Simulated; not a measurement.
# Preparing CaZnF4 (I4_1/a) as a host crystal, part 3 of 3

Aim: the runs on the perfect crystal CaZnF4 (I4_1/a) that a defect calculation needs first.

Plane-wave PAW DFT, PBEsol; relaxation of the host's cell and atoms; PAW set soft_1 (the session's first sound run).

So far. Step 3 (Dielectric tensors of the host): The principal values of the electronic dielectric tensor are 2.40, 2.43 and 2.43. The principal values of the static dielectric tensor are 11.14, 13.46 and 13.46.

## 5. Defect free supercell relaxed from displaced atoms

This step: plane-wave PAW DFT, PBEsol; relaxation of the defect-free supercell from random displacements, a test of the host's stability; PAW set soft_1.

Input file pristine.rattled/input.yaml:

```yaml
crystal:
  lattice:
    - [5.2518583393, 5.2518583393, 0.0]
    - [-5.2518583393, 5.2518583393, 0.0]
    - [0.0, 0.0, 10.9890693714]
  atoms:
    - { symbol: Ca, position: [0.25, 0.25, 0.25] }
    - { symbol: Ca, position: [0.25, 0.75, 0.75] }
    - { symbol: Ca, position: [0.75, 0.25, 0.75] }
    - { symbol: Ca, position: [0.75, 0.75, 0.25] }
    - { symbol: Ca, position: [0.0, 0.0, 0.0] }
    - { symbol: Ca, position: [0.0, 0.5, 0.5] }
    - { symbol: Ca, position: [0.5, 0.0, 0.5] }
    - { symbol: Ca, position: [0.5, 0.5, 0.0] }
    - { symbol: Zn, position: [0.25, 0.25, 0.75] }
    - { symbol: Zn, position: [0.25, 0.75, 0.25] }
    - { symbol: Zn, position: [0.75, 0.25, 0.25] }
    - { symbol: Zn, position: [0.75, 0.75, 0.75] }
    - { symbol: Zn, position: [0.0, 0.0, 0.5] }
    - { symbol: Zn, position: [0.0, 0.5, 0.0] }
    - { symbol: Zn, position: [0.5, 0.0, 0.0] }
    - { symbol: Zn, position: [0.5, 0.5, 0.5] }
    - { symbol: F, position: [0.4701031795, 0.2087791607, 0.6610356722] }
    - { symbol: F, position: [0.4701031795, 0.7087791607, 0.1610356722] }
    - { symbol: F, position: [0.9701031795, 0.2087791607, 0.1610356722] }
    - { symbol: F, position: [0.9701031795, 0.7087791607, 0.6610356722] }
    - { symbol: F, position: [0.0412208393, 0.2201031795, 0.4110356722] }
    - { symbol: F, position: [0.0412208393, 0.7201031795, 0.9110356722] }
    - { symbol: F, position: [0.5412208393, 0.2201031795, 0.9110356722] }
    - { symbol: F, position: [0.5412208393, 0.7201031795, 0.4110356722] }
    - { symbol: F, position: [0.4587791607, 0.2798968205, 0.4110356722] }
    - { symbol: F, position: [0.4587791607, 0.7798968205, 0.9110356722] }
    - { symbol: F, position: [0.9587791607, 0.2798968205, 0.9110356722] }
    - { symbol: F, position: [0.9587791607, 0.7798968205, 0.4110356722] }
    - { symbol: F, position: [0.0298968205, 0.2912208393, 0.6610356722] }
    - { symbol: F, position: [0.0298968205, 0.7912208393, 0.1610356722] }
    - { symbol: F, position: [0.5298968205, 0.2912208393, 0.1610356722] }
    - { symbol: F, position: [0.5298968205, 0.7912208393, 0.6610356722] }
    - { symbol: F, position: [0.2201031795, 0.4587791607, 0.0889643278] }
    - { symbol: F, position: [0.2201031795, 0.9587791607, 0.5889643278] }
    - { symbol: F, position: [0.7201031795, 0.4587791607, 0.5889643278] }
    - { symbol: F, position: [0.7201031795, 0.9587791607, 0.0889643278] }
    - { symbol: F, position: [0.2912208393, 0.4701031795, 0.8389643278] }
    - { symbol: F, position: [0.2912208393, 0.9701031795, 0.3389643278] }
    - { symbol: F, position: [0.7912208393, 0.4701031795, 0.3389643278] }
    - { symbol: F, position: [0.7912208393, 0.9701031795, 0.8389643278] }
    - { symbol: F, position: [0.2087791607, 0.0298968205, 0.8389643278] }
    - { symbol: F, position: [0.2087791607, 0.5298968205, 0.3389643278] }
    - { symbol: F, position: [0.7087791607, 0.0298968205, 0.3389643278] }
    - { symbol: F, position: [0.7087791607, 0.5298968205, 0.8389643278] }
    - { symbol: F, position: [0.2798968205, 0.0412208393, 0.0889643278] }
    - { symbol: F, position: [0.2798968205, 0.5412208393, 0.5889643278] }
    - { symbol: F, position: [0.7798968205, 0.0412208393, 0.5889643278] }
    - { symbol: F, position: [0.7798968205, 0.5412208393, 0.0889643278] }
basis:
  ecutwfc: 420
  xc_grid: 2
hamiltonian:
  xc: pbesol
  pseudopotentials: { kind: paw, paw: { folder: soft_1 }, xc_functional: pbe }
kpoints:
  mp_grid: { grid: [1, 1, 1] }
scf:
  occupations: { method: fermi_dirac, width: 0.01 }
  max_iter: 100
  lower_state_search: "off"
output:
  forces: true
relax:
  f_tol: 0.015
  max_steps: 120
  random_displacement: { amplitude: 0.06, seed: 7498 }
checkpoint:
  write: "../pristine.rattled.run"
  compress: false
  write_wavefunctions: false
  write_every: 100000
```

Command:

```console
$ dft run input.yaml --threads 8 --pin off --max-ram 17899MiB --backend cpu --events-out ev --progress --plain --runs-dir out
```

Numbers of over 12 decimals in the logs are rounded to 6 here.

The program printed:

```text
[...]
Crystal: 48 atoms, lattice volume = 606.201 Å³
Basis set: ecut = 420 eV, 11893 PW (Γ), exchange–correlation on 100×100×150 points (8 copies of the dense FFT grid, shifted against one another)
Bands: 248, of which v1, the nominal top of the filled ones, is band 200 counted from 1 (199 counted from 0)
Symmetry: 1 space group operations
k-points: 1
[...]
SCF iter   1: F=—  HF=-66326.686416 eV  |F-HF|=—  |Δ(HF+E_count)|=         —  Δρ=1.90e-1  dr2=1.79e2  ethr=3.10e-3  ⟨swp⟩=8.0  Hψ=1142  notcnv=0  defer=9
[...]
SCF iter  11: F=-66270.682632 eV  HF=-66270.682638 eV  |F-HF|=6.34e-6  |Δ(HF+E_count)|=   2.31e-5  Δρ=3.73e-5  dr2=4.27e-6  ethr=1.41e-9  ⟨swp⟩=4.0  Hψ=780  notcnv=0
SCF 1 converged in 11 iterations: F = -66270.682632 eV  dr2 = 4.27e-6
[...]
relax step   1: F+E_penalty+E_count = -66270.68263200 eV  Δ(F+E_penalty+E_count) = +0.000e0 eV  max|allowed force component| = 1.018e0 eV/Å  Δτ_max = 0.0000 Å  (11 SCF iters, dr2 threshold 5.63e-6 eV, accepted)
[...]
relax step   2: F+E_penalty+E_count = -66271.10117543 eV  Δ(F+E_penalty+E_count) = -4.185e-1 eV  max|allowed force component| = 7.472e-1 eV/Å  Δτ_max = 0.0919 Å  (6 SCF iters, dr2 threshold 6.47e-5 eV, accepted)
relax step   3: F+E_penalty+E_count = -66271.26392067 eV  Δ(F+E_penalty+E_count) = -1.627e-1 eV  max|allowed force component| = 2.126e-2 eV/Å  Δτ_max = 0.0763 Å  (7 SCF iters, dr2 threshold 3.49e-5 eV, accepted)
relax step   4: F+E_penalty+E_count = -66271.26392132 eV  Δ(F+E_penalty+E_count) = -6.510e-7 eV  max|allowed force component| = 2.094e-2 eV/Å  Δτ_max = 0.0000 Å  (4 SCF iters, accepted)
SCF iter   1: F=—  HF=-66271.267614 eV  |F-HF|=—  |Δ(HF+E_count)|=         —  Δρ=1.15e-3  dr2=3.64e-3  ethr=1.35e-5  ⟨swp⟩=4.0  Hψ=503  notcnv=0  defer=41
[...]
SCF iter   7: F=-66271.264689 eV  HF=-66271.264690 eV  |F-HF|=3.56e-8  |Δ(HF+E_count)|=   4.83e-9  Δρ=2.98e-6  dr2=3.18e-8  ethr=2.50e-11  ⟨swp⟩=4.0  Hψ=783  notcnv=0
SCF 5 converged in 7 iterations: F = -66271.264689 eV  dr2 = 3.18e-8
relax step   5: F+E_penalty+E_count = -66271.26468948 eV  Δ(F+E_penalty+E_count) = -7.682e-4 eV  max|allowed force component| = 1.625e-3 eV/Å  Δτ_max = 0.0086 Å  (7 SCF iters, accepted)
SCF converged after 7 iterations
Free energy (F): -66271.264689 eV
[...]
Internal energy: -66271.264689 eV  (E = F + TS)
E sigma→0 (E₀):  -66271.264689 eV
Fermi energy:    5.747266 eV
[...]
--- Forces (eV/Å), atoms counted from 1 ---
  atom   1  Ca     0.00006872     0.00091106    -0.00073924
  atom   2  Ca    -0.00025199    -0.00013076     0.00006468
  atom   3  Ca    -0.00005814     0.00044790     0.00091833
  atom   4  Ca     0.00030438     0.00031199    -0.00053050
  atom   5  Ca     0.00047624    -0.00031791    -0.00159707
  atom   6  Ca     0.00035007     0.00035104     0.00020743
  atom   7  Ca     0.00038730     0.00062358     0.00135784
  atom   8  Ca    -0.00051490    -0.00090723    -0.00134230
  atom   9  Zn     0.00032253    -0.00090559     0.00060320
  atom  10  Zn     0.00019465     0.00011736    -0.00000778
  atom  11  Zn    -0.00022513     0.00089124     0.00030010
  atom  12  Zn     0.00087634     0.00003341     0.00051106
  atom  13  Zn    -0.00046418     0.00042832     0.00009446
  atom  14  Zn    -0.00017002    -0.00064940    -0.00062847
  atom  15  Zn    -0.00063264     0.00061753    -0.00037020
  atom  16  Zn    -0.00002316     0.00012563     0.00142996
  atom  17  F      0.00037507     0.00052551    -0.00083516
  atom  18  F     -0.00011476    -0.00028985     0.00127394
  atom  19  F     -0.00020891    -0.00015921     0.00146699
  atom  20  F      0.00072824     0.00041100    -0.00022358
  atom  21  F     -0.00014598     0.00070387    -0.00051401
  atom  22  F     -0.00032144    -0.00079306     0.00004670
  atom  23  F     -0.00078450    -0.00018847     0.00010246
  atom  24  F     -0.00039607     0.00015589    -0.00073183
  atom  25  F      0.00037886    -0.00005188    -0.00006159
  atom  26  F      0.00023199     0.00003085     0.00053492
  atom  27  F     -0.00003482    -0.00019687     0.00102519
  atom  28  F      0.00046272    -0.00061721    -0.00045991
  atom  29  F      0.00045865     0.00011121    -0.00058831
  atom  30  F      0.00057285     0.00022030     0.00027911
  atom  31  F      0.00046089     0.00013940     0.00091719
  atom  32  F     -0.00047485     0.00056449    -0.00043210
  atom  33  F      0.00025037    -0.00001985     0.00018528
  atom  34  F     -0.00033574     0.00008929    -0.00052110
  atom  35  F     -0.00118630     0.00022719    -0.00072257
  atom  36  F      0.00086822    -0.00032282     0.00046933
  atom  37  F     -0.00013626    -0.00056689     0.00013756
  atom  38  F     -0.00090245    -0.00067140     0.00035505
  atom  39  F     -0.00049084    -0.00012534     0.00072451
  atom  40  F     -0.00126312    -0.00007341    -0.00082437
  atom  41  F      0.00007661    -0.00036337     0.00025910
  atom  42  F     -0.00011334    -0.00003328    -0.00068862
  atom  43  F     -0.00030263    -0.00032233    -0.00072645
  atom  44  F      0.00043479     0.00003150     0.00034150
  atom  45  F      0.00027378     0.00007710     0.00080574
  atom  46  F      0.00037974     0.00042765    -0.00111855
  atom  47  F      0.00054844    -0.00018663    -0.00162496
  atom  48  F      0.00020604    -0.00052885     0.00087963
  max |Σ_I F_I| component: 1.53e-4 eV/Å
--- Relaxed structure (5 steps of the walk, 5 accepted, 0 SCFs on fresh bases) ---
  F+E_penalty+E_count = -66271.26468948 eV   max|allowed force component| = 1.625e-3 eV/Å
  atoms:
    - { symbol: Ca, position: [0.249948, 0.250713, 0.249665] }
    - { symbol: Ca, position: [0.249846, 0.750735, 0.749655] }
    - { symbol: Ca, position: [0.749840, 0.250708, 0.749657] }
    - { symbol: Ca, position: [0.749969, 0.750729, 0.249660] }
    - { symbol: Ca, position: [-3.24541093358647e-5, 0.000830, -0.000343] }
    - { symbol: Ca, position: [-0.000166, 0.500642, 0.499643] }
    - { symbol: Ca, position: [0.499841, 0.000649, 0.499638] }
    - { symbol: Ca, position: [0.500014, 0.500797, -0.000352] }
    - { symbol: Zn, position: [0.249829, 0.250850, 0.749642] }
    - { symbol: Zn, position: [0.249968, 0.750622, 0.249615] }
    - { symbol: Zn, position: [0.749947, 0.250584, 0.249608] }
    - { symbol: Zn, position: [0.749798, 0.750832, 0.749638] }
    - { symbol: Zn, position: [-0.000239, 0.000673, 0.499707] }
    - { symbol: Zn, position: [5.5834840715973666e-5, 0.500757, -0.000347] }
    - { symbol: Zn, position: [0.499991, 0.000711, -0.000341] }
    - { symbol: Zn, position: [0.499775, 0.500688, 0.499660] }
    - { symbol: F, position: [0.470138, 0.210541, 0.660484] }
    - { symbol: F, position: [0.470312, 0.710966, 0.160327] }
    - { symbol: F, position: [0.970303, 0.210971, 0.160327] }
    - { symbol: F, position: [0.970118, 0.710590, 0.660465] }
    - { symbol: F, position: [0.039952, 0.220908, 0.410432] }
    - { symbol: F, position: [0.040074, 0.721133, 0.910487] }
    - { symbol: F, position: [0.540043, 0.221081, 0.910484] }
    - { symbol: F, position: [0.539996, 0.720935, 0.410423] }
    - { symbol: F, position: [0.459916, 0.280339, 0.410441] }
    - { symbol: F, position: [0.460011, 0.780487, 0.910354] }
    - { symbol: F, position: [0.960020, 0.280520, 0.910352] }
    - { symbol: F, position: [0.959942, 0.780348, 0.410457] }
    - { symbol: F, position: [0.029498, 0.290567, 0.660384] }
    - { symbol: F, position: [0.029637, 0.790946, 0.160488] }
    - { symbol: F, position: [0.529637, 0.290931, 0.160467] }
    - { symbol: F, position: [0.529493, 0.790495, 0.660352] }
    - { symbol: F, position: [0.220314, 0.461001, 0.088987] }
    - { symbol: F, position: [0.220172, 0.960501, 0.588793] }
    - { symbol: F, position: [0.720168, 0.460427, 0.588765] }
    - { symbol: F, position: [0.720272, 0.961069, 0.089007] }
    - { symbol: F, position: [0.289920, 0.471068, 0.838942] }
    - { symbol: F, position: [0.290174, 0.970997, 0.338749] }
    - { symbol: F, position: [0.790122, 0.470990, 0.338726] }
    - { symbol: F, position: [0.789916, 0.971014, 0.838974] }
    - { symbol: F, position: [0.209889, 0.030456, 0.838810] }
    - { symbol: F, position: [0.210075, 0.530410, 0.338976] }
    - { symbol: F, position: [0.710105, 0.030405, 0.339003] }
    - { symbol: F, position: [0.709843, 0.530429, 0.838781] }
    - { symbol: F, position: [0.279632, 0.040963, 0.088775] }
    - { symbol: F, position: [0.279504, 0.540473, 0.588988] }
    - { symbol: F, position: [0.779501, 0.040476, 0.589032] }
    - { symbol: F, position: [0.779673, 0.541031, 0.088739] }
```

Elapsed: 9.7 s, on 8 threads of Arm Neoverse V1, shared host; peak memory 0.79 GiB; 66 s of CPU time.

Step by step:

```csv
step,energy less that of the first step (eV),largest force component (eV/Å)
1,0.0000,1.0178
2,-0.4185,0.7472
3,-0.5813,0.0213
4,-0.5813,0.0209
5,-0.5821,0.0016
```

The atoms that moved most (Å, from the sites as typed, ahead of the random displacement, the mean shift of all atoms taken out):

```csv
atom,dx,dy,dz,length
F36,-0.007,0.009,0.004,0.012
F47,0.006,-0.009,0.005,0.012
F33,-0.006,0.009,0.004,0.012
F46,0.006,-0.009,0.004,0.012
F19,-0.006,0.009,-0.004,0.012
F18,-0.006,0.009,-0.004,0.012
F32,0.006,-0.009,-0.004,0.012
F43,0.008,0.006,0.004,0.011
```

The relaxation ends 12 meV an atom lower than the displaced start, with a largest force component of 0.0016 eV/Å.

## 6. Host on a dense mesh

This step: plane-wave PAW DFT, PBEsol; single point of the defect-free host, a test of the k-point sampling; PAW set soft_1.

System of this step: CaZnF4 (I4_1/a). The structure is tetragonal, space group I4_1/a (No. 88). The conventional cell has a = 5.252 Å, b = 5.252 Å, c = 10.989 Å, α = 90.00°, β = 90.00°, γ = 90.00°. Ca has 8 F at 2.32 to 2.36 Å nearest. Nearest to Zn lie 4 F at 1.93 Å. Nearest to F lie 1 Zn at 1.93 Å and 2 Ca at 2.32 to 2.36 Å. Farther neighbours and most contacts between anions are not listed.

Input file dense/input.yaml:

```yaml
crystal:
  lattice:
    - [-2.6259291697, 2.6259291697, 5.4945346857]
    - [2.6259291697, -2.6259291697, 5.4945346857]
    - [2.6259291697, 2.6259291697, -5.4945346857]
  atoms:
    - { symbol: Ca, position: [0.75, 0.25, 0.5] }
    - { symbol: Ca, position: [0.0, 0.0, 0.0] }
    - { symbol: Zn, position: [0.25, 0.75, 0.5] }
    - { symbol: Zn, position: [0.5, 0.5, 0.0] }
    - { symbol: F, position: [0.3399180124, 0.9223596909, 0.940206359] }
    - { symbol: F, position: [0.6723596909, 0.2321533319, 0.0824416785] }
    - { symbol: F, position: [0.1497116534, 0.5899180124, 0.9175583215] }
    - { symbol: F, position: [0.9821533319, 0.3997116534, 0.059793641] }
    - { symbol: F, position: [0.7678466681, 0.8502883466, 0.440206359] }
    - { symbol: F, position: [0.6002883466, 0.6600819876, 0.5824416785] }
    - { symbol: F, position: [0.0776403091, 0.0178466681, 0.4175583215] }
    - { symbol: F, position: [0.4100819876, 0.3276403091, 0.559793641] }
basis:
  ecutwfc: 420
  xc_grid: 2
hamiltonian:
  xc: pbesol
  pseudopotentials: { kind: paw, paw: { folder: soft_1 }, xc_functional: pbe }
kpoints:
  mp_grid: { grid: [8, 8, 8] }
scf:
  occupations: { method: fermi_dirac, width: 0.01 }
  max_iter: 100
  lower_state_search: "off"
checkpoint:
  write: "../dense.run"
  compress: false
  write_wavefunctions: false
  write_every: 100000
```

The program printed:

```text
[...]
Crystal: 12 atoms, lattice volume = 151.550 Å³
Basis set: ecut = 420 eV, 2987 PW (Γ), exchange–correlation on 90×90×90 points (8 copies of the dense FFT grid, shifted against one another)
Bands: 62, of which v1, the nominal top of the filled ones, is band 50 counted from 1 (49 counted from 0)
Symmetry: 8 space group operations
[...]
k-points: 78 of 512
[...]
SCF iter   1: F=—  HF=-16581.857922 eV  |F-HF|=—  |Δ(HF+E_count)|=         —  Δρ=1.89e-1  dr2=4.42e1  ethr=3.10e-3  ⟨swp⟩=8.7  Hψ=22966  notcnv=0
[...]
SCF iter  10: F=-16567.853038 eV  HF=-16567.853038 eV  |F-HF|=2.28e-8  |Δ(HF+E_count)|=   3.12e-6  Δρ=6.47e-6  dr2=6.24e-8  ethr=1.00e-10  ⟨swp⟩=1.8  Hψ=12643  notcnv=0
SCF 1 converged in 10 iterations: F = -16567.853038 eV  dr2 = 6.24e-8
[...]
SCF converged after 10 iterations
Free energy (F): -16567.853038 eV
[...]
Internal energy: -16567.853038 eV  (E = F + TS)
E sigma→0 (E₀):  -16567.853038 eV
Fermi energy:    5.758527 eV
[...]
```

Wall time 6.9 s (8 threads); peak memory 1 GiB; 53 s of CPU time.

## 7. Defect free supercell at the zone centre

The supercell is run at the zone centre, to see how far that sampling misses the dense mesh.

System of this step: CaZnF4 (I4_1/a). The cell holds 48 atoms: 8 Ca, 8 Zn and 32 F. Its edges and angles: a = 7.427 Å, b = 7.427 Å, c = 10.989 Å, α = 90.0°, β = 90.0°, γ = 90.0°.

pristine.sampling_gamma/input.yaml, as its differences from pristine.rattled/input.yaml of step 5:

```diff
@@ -66,10 +66,4 @@
   lower_state_search: "off"
-output:
-  forces: true
-relax:
-  f_tol: 0.015
-  max_steps: 120
-  random_displacement: { amplitude: 0.06, seed: 7498 }
 checkpoint:
-  write: "../pristine.rattled.run"
+  write: "../pristine.sampling_gamma.run"
   compress: false
```

The program printed:

```text
[...]
Crystal: 48 atoms, lattice volume = 606.201 Å³
Basis set: ecut = 420 eV, 11893 PW (Γ), exchange–correlation on 100×100×150 points (8 copies of the dense FFT grid, shifted against one another)
Bands: 248, of which v1, the nominal top of the filled ones, is band 200 counted from 1 (199 counted from 0)
Symmetry: 32 space group operations
[...]
k-points: 1
[...]
SCF iter   1: F=—  HF=-66327.218731 eV  |F-HF|=—  |Δ(HF+E_count)|=         —  Δρ=1.90e-1  dr2=1.79e2  ethr=3.10e-3  ⟨swp⟩=8.0  Hψ=1186  notcnv=0  defer=4
[...]
SCF iter  11: F=-66271.262743 eV  HF=-66271.262743 eV  |F-HF|=5.46e-9  |Δ(HF+E_count)|=   2.17e-7  Δρ=1.49e-6  dr2=1.01e-8  ethr=2.50e-11  ⟨swp⟩=3.0  Hψ=571  notcnv=0
SCF 1 converged in 11 iterations: F = -66271.262743 eV  dr2 = 1.01e-8
[...]
SCF converged after 11 iterations
Free energy (F): -66271.262743 eV
[...]
Internal energy: -66271.262743 eV  (E = F + TS)
E sigma→0 (E₀):  -66271.262743 eV
Fermi energy:    5.750641 eV
[...]
```

The job ended after 2.6 s (8 threads; peak memory 0.78 GiB; 17 s of CPU time).

## 8. Summary of results

* primitive cell vectors, lengths: 6.632, 6.632, 6.632 Å
* electronic dielectric constant: principal values (2.40, 2.43, 2.43)
* static dielectric constant: principal values (11.14, 13.46, 13.46)
* gap on the k-mesh of the response run (PBEsol): 5.23 eV
* supercell relaxed in its symmetry less the displaced and relaxed one: 0.002 eV
* energy an atom at the zone centre alone less that on the dense mesh: 0.003 eV

**Reading.** Step 5: The energy fell by 0.582 eV from the randomly displaced start; against the sites as typed, F36 ends farthest off, by 0.01 Å, once the mean shift is taken out. The displaced cell ends within 0.01 eV of the symmetric one relaxed in its symmetry, so no lower structure shows in this supercell. The k-mesh can miss the band edges, so this gap is an upper bound at this level. All at zero temperature.

[Logs are printed without paths, hosts, clocks, repeated set-up lines and the standing remarks that a program may print on its own settings, such as how far it seeks lower states.]

[Hosts, paths, dates, database ids (printed as entryN), source tags and the programs' standing remarks are cut or masked in the printed files.]

[Runs of the host that timed out are not shown.]

[For some hosts the program warned that the k-mesh of the response run may be too coarse for force constants and the static dielectric constant; such warnings are not always shown.]
